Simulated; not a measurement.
```
! title: Lattice dynamics of HgBr (Kuzminite, I4/mmm)
! method: DFT PBEsol, scalar-relativistic, plane waves, PAW
! program: unnamed code
! settings of one run: cutoff 420 eV, 8×8×8 k-mesh, fixed occupations
! cost: 3 runs, 75 s in all on 4 threads of Arm Neoverse V2, shared host (the runs of this entry)
! notes: The database entry behind the starting cell is an old determination (1926). Spin-orbit coupling is left out, which can matter for the heavy elements here. These are harmonic frequencies at zero temperature: anharmonic shifts, linewidths and thermal expansion are left out.
! space group after relaxation (within 0.01 Å): I4/mmm
! volume per atom: 29.7 Å³
! gap on the k-mesh: 1.96 eV
! highest optical mode at the zone centre (no LO-TO term): 208 cm⁻¹
! lowest optical zone-centre mode: 32.1 cm⁻¹
! imaginary modes at Γ (the only wavevector solved): none
CELL_PARAMETERS angstrom
-2.30557 2.30557 5.58737
2.30557 -2.30557 5.58737
2.30557 2.30557 -5.58737
ATOMIC_POSITIONS crystal
Hg 0.11544 0.11544 0.00000
Hg 0.88456 0.88456 0.00000
Br 0.34493 0.34493 0.00000
Br 0.65507 0.65507 0.00000
```

[Logs are printed without paths, hosts, clocks, repeated set-up lines and the standing remarks that a program may print on its own settings, such as how far it seeks lower states.]

[Hosts, paths, dates, database ids (printed as entryN), source tags and the programs' standing remarks are cut or masked in the printed files.]
